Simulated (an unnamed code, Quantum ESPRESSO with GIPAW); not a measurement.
# ScF3: NMR parameters from first principles

Aim: the magnetic shielding tensor of every site in ScF3 and the field gradients at its nuclei.

**The experiment.** The 19F shift is -36 ppm against CFCl3, in “NMR parameters in alkali, alkaline earth and rare earth fluorides from first principle calculations” (2011; arXiv:1105.1645).

Main program and level: Quantum ESPRESSO with GIPAW 8.0dev (patched build); DFT, PBEsol, plane-wave PAW (pslibrary 1.0.0 recipes), scalar-relativistic, GIPAW; a patched development version of the program.

**1. The starting structure**

It takes space group Pm-3m (No. 221, cubic). The conventional cell has a = 4.012 Å, b = 4.012 Å, c = 4.012 Å, α = 90.00°, β = 90.00°, γ = 90.00°. Sc has 6 F at 2.01 Å nearest. Nearest to F lie 2 Sc at 2.01 Å. Farther neighbours and most contacts between anions are not listed.

The cell is an entry of the Crystallography Open Database.

**2. Self-consistent run**

The shielding is a linear response of the occupied states, which this run provides. It is converged far beyond what an energy needs, since the response uses the wavefunctions themselves. No empty states are asked for: the response is solved without them. The mesh has a spacing of 0.40 Å⁻¹ at most. The PAW files were made with ld1.x from the pslibrary 1.0.0 recipes, with GIPAW reconstruction switched on (the recipe of F slightly mended, as the packaged one fails to give a sound file).

The input, scf.in:

```
&control
  calculation = 'scf'
  prefix = 'x'
  outdir = './tmp/'
  pseudo_dir = './'
/
&system
  ibrav = 0
  nat = 4
  ntyp = 2
  ecutwfc = 60
  ecutrho = 410
  nbnd = 16
/
&electrons
  conv_thr = 1.0d-10
  mixing_beta = 0.7
  electron_maxstep = 100
/
ATOMIC_SPECIES
  Sc 44.956 Sc.pbesol-spn-kjpaw_psl.1.0.0-gipaw.UPF
  F 18.998 F.pbesol-n-kjpaw_psl.1.0.0-gipaw.UPF
CELL_PARAMETERS angstrom
  4.01245000 0.00000000 0.00000000
  0.00000000 4.01245000 0.00000000
  0.00000000 0.00000000 4.01245000
ATOMIC_POSITIONS crystal
  Sc 0.00000000 0.00000000 0.00000000
  F 0.00000000 0.00000000 0.50000000
  F 0.00000000 0.50000000 0.00000000
  F 0.50000000 0.00000000 0.00000000
K_POINTS automatic
  4 4 4 1 1 1
```

Command:

```console
mpirun -np 4 pw.x -nk 4 -in scf.in > scf.out
```

The log of the run:

```text
using ibrav=0 with symmetry is DISCOURAGED, use correct ibrav instead

     bravais-lattice index     =            0
     lattice parameter (alat)  =       7.5824  a.u.
     unit-cell volume          =     435.9388 (a.u.)^3
     number of atoms/cell      =            4
     number of atomic types    =            2
     number of electrons       =        32.00
     number of Kohn-Sham states=           16
     kinetic-energy cutoff     =      60.0000  Ry
     charge density cutoff     =     410.0000  Ry
     scf convergence threshold =      1.0E-10
     mixing beta               =       0.7000
     number of iterations used =            8  plain     mixing
     Exchange-correlation= SLA-PW-PSX-PSC
                           (   1   4  10   8   0   0   0)
[...]
Sc               11.00    44.95600     Sc( 1.00)
     F                 7.00    18.99800     F ( 1.00)

     48 Sym. Ops., with inversion, found
[...]
number of k points=     4
[...]
Dense  grid:    61349 G-vectors     FFT dimensions: (  50,  50,  50)

     Smooth grid:    27369 G-vectors     FFT dimensions: (  40,  40,  40)

     Check: negative core charge=   -0.000007

     Initial potential from superposition of free atoms

     starting charge      31.9976, renormalised to      32.0000
     Starting wfcs are   22 randomized atomic wfcs

     Self-consistent Calculation

     iteration #  1     ecut=    60.00 Ry     beta= 0.70
     Davidson diagonalization with overlap
     ethr =  1.00E-02,  avg # of iterations =  1.0

     total energy              =    -331.79211820 Ry
     estimated scf accuracy    <       0.61505428 Ry

     iteration #  2     ecut=    60.00 Ry     beta= 0.70
     Davidson diagonalization with overlap
     ethr =  1.92E-03,  avg # of iterations =  6.2

     total energy              =    -331.99022795 Ry
     estimated scf accuracy    <       0.67929830 Ry

     iteration #  3     ecut=    60.00 Ry     beta= 0.70
     Davidson diagonalization with overlap
     ethr =  1.92E-03,  avg # of iterations =  2.0

     total energy              =    -332.06031940 Ry
     estimated scf accuracy    <       0.05387607 Ry

[...]
total energy              =    -332.12470572 Ry
[...]
iteration # 18     ecut=    60.00 Ry     beta= 0.70
     Davidson diagonalization with overlap
     ethr =  1.13E-11,  avg # of iterations =  3.5

     total energy              =    -332.12470572 Ry
     estimated scf accuracy    <          1.1E-09 Ry

     iteration # 19     ecut=    60.00 Ry     beta= 0.70
     Davidson diagonalization with overlap
     ethr =  3.58E-12,  avg # of iterations =  6.2

     End of self-consistent calculation
     [one-electron energies left out]

!    total energy              =    -332.12470572 Ry
     total all-electron energy =     -2124.932392 Ry
     estimated scf accuracy    <          2.7E-11 Ry

     The total energy is the sum of the following terms:
     one-electron contribution =    -160.89350359 Ry
     hartree contribution      =      93.96686977 Ry
     xc contribution           =     -45.72830325 Ry
     ewald contribution        =    -128.71567231 Ry
     one-center paw contrib.   =     -90.75409633 Ry

     convergence has been achieved in  19 iterations
[...]
JOB DONE.
```

It took 20 s on 4 MPI ranks of Arm Neoverse N1, shared host; peak memory 0.58 GiB; 80 s of CPU time.

It converged in 19 cycles to an estimated accuracy of 3e-11 Ry, on 4 irreducible k-points.

**3. Shieldings**

A uniform field breaks periodicity, so gipaw.x applies it as a wave of small q and takes the limit. It solves for the first-order states, builds the induced current and gets the field at each nucleus by Biot–Savart; the PAW spheres add what the smooth waves miss near the nuclei. pawproj makes the reconstruction use the PAW data sets' own projectors.

The input, nmr.in:

```
&inputgipaw
  job = 'nmr'
  prefix = 'x'
  tmp_dir = './tmp/'
  restart_mode = 'from_scratch'
  verbosity = 'low'
  q_gipaw = 0.01
  spline_ps = .true.
  conv_threshold = 1.0d-14
  use_nmr_macroscopic_shape = .false.
  pawproj(1) = .true.
  pawproj(2) = .true.
/
```

Command:

```console
mpirun -np 4 gipaw.x -in nmr.in > nmr.out
```

The log of the run:

```text
[banner, memory and clock lines left out]
[a note of our patched build left out]

     Parallelizing q-star over 1 images

     IMPORTANT: XC functional enforced from input :
     Exchange-correlation= PBESOL
                           (   1   4  10   8   0   0   0)
     Any further DFT definition will be discarded
     Please, verify this is what you really want

     Check: negative core charge=   -0.000007
[...]
alpha_pv=     91.2201 eV

     spline_ps is .false., expect some extrapolation errors

     q-space interpolation up to    72.00 Rydberg

     GIPAW job: nmr
     NMR macroscopic correction: no
[...]
Computing the magnetic susceptibility     isolve=0    ethr=  0.1000E-13
     Starting from scratch
     k-point #    1 of     4      pool #  1    cpu time:       1.3
[...]
End of magnetic susceptibility calculation

     f-sum rule (1st term):
           -28.5760          0.0000          0.0000
             0.0000        -28.5760          0.0000
             0.0000          0.0000        -28.5760

     f-sum rule (2nd term):
            -1.4413          0.0000          0.0000
             0.0000         -1.4413          0.0000
             0.0000          0.0000         -1.4413

     f-sum rule (should be   -30.0276):
           -30.0173          0.0000          0.0000
             0.0000        -30.0173          0.0000
             0.0000          0.0000        -30.0173

[... susceptibilities left out ...]
     Contributions to the NMR chemical shifts: -------------------------------

     Macroscopic shape contribution in ppm:                    0.00
             0.0000          0.0000          0.0000
             0.0000          0.0000          0.0000
             0.0000          0.0000          0.0000

     Core contribution in ppm:

     Atom  1  Sc  pos: (  0.000000  0.000000  0.000000)  core sigma:        1336.06
     Atom  2  F   pos: (  0.000000  0.000000  0.500000)  core sigma:         305.83
     Atom  3  F   pos: (  0.000000  0.500000  0.000000)  core sigma:         305.83
     Atom  4  F   pos: (  0.500000  0.000000  0.000000)  core sigma:         305.83

     Bare contribution in ppm:

     Atom  1  Sc  pos: (  0.000000  0.000000  0.000000)  bare sigma:          28.35
[...]
Atom  2  F   pos: (  0.000000  0.000000  0.500000)  bare sigma:          52.27
[...]
Atom  3  F   pos: (  0.000000  0.500000  0.000000)  bare sigma:          52.27
[...]
Atom  4  F   pos: (  0.500000  0.000000  0.000000)  bare sigma:          52.27
[...]
Diamagnetic contribution in ppm:

     Atom  1  Sc  pos: (  0.000000  0.000000  0.000000)  dia sigma:          -9.59
[...]
Atom  2  F   pos: (  0.000000  0.000000  0.500000)  dia sigma:          43.30
[...]
Atom  3  F   pos: (  0.000000  0.500000  0.000000)  dia sigma:          43.30
[...]
Atom  4  F   pos: (  0.500000  0.000000  0.000000)  dia sigma:          43.30
[...]
Paramagnetic contribution in ppm:

     Atom  1  Sc  pos: (  0.000000  0.000000  0.000000)  para sigma:        -131.25
[...]
Atom  2  F   pos: (  0.000000  0.000000  0.500000)  para sigma:           1.19
[...]
Atom  3  F   pos: (  0.000000  0.500000  0.000000)  para sigma:           1.19
[...]
Atom  4  F   pos: (  0.500000  0.000000  0.000000)  para sigma:           1.19
[...]
Paramagnetic US occ-occ contribution in ppm:

     Atom  1  Sc  pos: (  0.000000  0.000000  0.000000)  para_oo sigma:          -7.66
[...]
Atom  2  F   pos: (  0.000000  0.000000  0.500000)  para_oo sigma:           4.62
[...]
Atom  3  F   pos: (  0.000000  0.500000  0.000000)  para_oo sigma:           4.62
[...]
Atom  4  F   pos: (  0.500000  0.000000  0.000000)  para_oo sigma:           4.62
[...]
Paramagnetic US L_R Q_R contribution in ppm:

     Atom  1  Sc  pos: (  0.000000  0.000000  0.000000)  para_lq sigma:        -379.14
[...]
Atom  2  F   pos: (  0.000000  0.000000  0.500000)  para_lq sigma:        -323.05
[...]
Atom  3  F   pos: (  0.000000  0.500000  0.000000)  para_lq sigma:        -323.05
[...]
Atom  4  F   pos: (  0.500000  0.000000  0.000000)  para_lq sigma:        -323.05
[...]
Total NMR chemical shifts in ppm: ---------------------------------------
     (adopting the Simpson convention for anisotropy and asymmetry)-----------

     Atom  1  Sc  pos: (  0.000000  0.000000  0.000000)  Total sigma:         836.77
           836.7729          0.0000          0.0000
             0.0000        836.7729          0.0000
             0.0000         -0.0000        836.7729

     Sc      1    anisotropy:      0.00    eta:    0.0000
[...]
Atom  2  F   pos: (  0.000000  0.000000  0.500000)  Total sigma:          84.16
           -68.2533          0.0000         -0.0000
            -0.0000        -68.2533         -0.0000
             0.0000         -0.0000        389.0002

     F       2    anisotropy:    457.25    eta:    0.0000
[...]
Atom  3  F   pos: (  0.000000  0.500000  0.000000)  Total sigma:          84.16
[... its tensor is left out ...]
     Atom  4  F   pos: (  0.500000  0.000000  0.000000)  Total sigma:          84.16
[... its tensor is left out ...]
```

It took 58 s on 4 MPI ranks; peak memory 0.35 GiB.

The f-sum rule is met to 0.010 of 30.0 (0.03 %). Converged shieldings require that this miss be small, but a small miss does not prove them.

From the symmetric part of each tensor, with principal values σ11 ≤ σ22 ≤ σ33: σ_iso is their mean, the span is σ33 − σ11 and the skew 3(σ_iso − σ22)/span. (gipaw.x prints an anisotropy in another convention.)

```
site  atom no.  atoms in cell  σ_iso (ppm)  span (ppm)  skew
  Sc         1              1          837           0     -
   F         2              3         84.2       457.3  1.00
```

The macroscopic shape term is switched off. For a spherical sample the valence susceptibility of this run would add about 5 ppm to every site, a rough estimate, since the susceptibility converges slowly and lacks part of the PAW terms. Differences within the crystal don't depend on it, but shieldings of different compounds can't be compared to better than a few ppm without it.

Sc sits on cubic site symmetry, where the tensor must be isotropic. An axis of order three or more runs through F, so two principal values coincide and the skew is ±1. In this run the largest span is that of F (site symmetry 4/mmm), with principal values -68.3, -68.3 and 389.0 ppm.

How the isotropic values are made up (ppm). The core part is that of the free atom's core; bare is the current of the smooth valence states; the last two are what the PAW spheres add to the diamagnetic and the paramagnetic current:

```
site    core  bare  reconstruction, dia  reconstruction, para
  Sc  1336.1  28.3                 -9.6                -518.0
   F   305.8  52.3                 43.3                -317.2
```

The quadrupolar nuclei (45Sc) sit on sites where the field gradient vanishes by symmetry, so they have no quadrupolar coupling.

**4. Sites, surroundings and shifts**

Covalently bonded atoms count as neighbours within 1.18 times the sum of their radii. Otherwise a cation's neighbours lie within 1.2 times its shortest bond (1.3 for large cations, each anion's radius taken off where they differ), and an anion's are the cations that count it.

```
site  atom no.  atoms in cell  surroundings  bonds (Å)  σ_iso (ppm)
  Sc         1              1          ScF6      2.006          837
   F         2              3  bound to Sc2      2.006         84.2
```

Simulated spectrum: 19F MAS at 60 kHz, 11.7 T (468.9 MHz), lines broadened by 2 ppm; the axis counts ppm from the isotropic position of F, as −Δσ; rigid lattice, with dipolar and J couplings left out. Lines over 1.5 % of the strongest (ppm: area): 255.9: 0.07, 128.0: 0.66, 0.0: 1.00, -128.0: 0.31, -255.9: 0.20, -383.9: 0.03. Spinning sidebands lie 128.0 ppm apart.

**5. What the settings change**

Each row names what was changed: another functional shows how far the paramagnetic term hangs on the exchange-correlation form; another cutoff tests the basis; another mesh tests the sampling of the zone.

Changes of σ_iso (ppm) against the run above (PBEsol, cutoffs 60 and 410 Ry, mesh 4×4×4, 5.2 min). Times are CPU times of pw.x and gipaw.x together, on 4 MPI ranks of Arm Neoverse N1, shared host; on a shared host they are rough. A run is marked as doubtful where the f-sum miss passes 0.015 electrons, or that much for each three atoms in larger cells (with Tl, Pb, Hg, Bi or Sn a third of that, or a mesh spacing over 0.26 Å⁻¹), or where the susceptibility is unphysically large.

```
                           run  CPU time  f-sum miss     Sc      F
                           LDA   5.2 min       0.011  -20.8  -13.1
cutoffs 40 and 410 Ry (marked)   2.5 min       0.084   -0.4   +0.1
           mesh 3×3×3 (marked)   5.7 min        0.11  -11.6   -5.4
                      Wu-Cohen   6.6 min       0.011   -2.6   -0.8
         cutoffs 70 and 420 Ry   8.3 min       0.018   +0.4   -0.3
```

The largest move is -20.8 ppm, on Sc, from LDA.

**6. Against experiment**

Without a fitted line the measured shift still tests the calculation: for an exact theory σ + δ is one number for all compounds of a nucleus, up to the shape term, which is left out of σ and differs by some ppm between compounds.

```
nucleus, site  σ_iso (ppm)  measured δ (ppm)  σ + δ (ppm)        σ + δ of other compounds, same level
       19F, F         84.2               -36         48.2  CaF2 95.3, LaF3 47.5, LaF3 35.6, LaF3 46.0
```

**7. Outcome**

```
19F shielding without shape term  : 84.2 ppm
45Sc shielding without shape term : 837 ppm
```

What this shows: 19F has one site (bound to Sc2), with isotropic shielding 84.2 ppm (shape term left out). A shift needs a reference, δ = σ_ref − σ, fixed on measured compounds; for 19F of this kind at this level too few were at hand, or they scattered too widely about a line, so none is given. For 19F, σ + δ is 48.2 ppm here and 56.1 ppm on average over 4 other sites: with that reference and slope one the shift would be off by +7.9 ppm, but those sites themselves spread over 60 ppm, so no one reference serves this kind. Going to cutoffs 70 and 420 Ry changes no isotropic shielding by more than 0.4 ppm, so the main run is converged in that respect. A finer mesh was not carried through on these files. The largest change with the functional is 20.8 ppm in absolute shielding; part of that drops out once each functional has its own reference line. Semilocal functionals place the empty 3d states of Sc too low, which is known to deshield neighbouring F too much. This build of gipaw.x prints that it is not audited and that its numbers are no references by themselves. It also reports spline_ps as false although the input sets it; why was not traced.

[Banner, clock, file and message-heading lines were taken out of the pw.x and gipaw.x logs.]

[Logs are printed without paths, hosts, clocks, repeated set-up lines and the standing remarks that a program may print on its own settings, such as how far it seeks lower states.]

[Hosts, paths, dates, database ids (printed as entryN), source tags and the programs' standing remarks are cut or masked in the printed files.]

[Where no reference line passes its bar on scatter, no shift is given, so a measured shift of this compound may stand uncompared.]
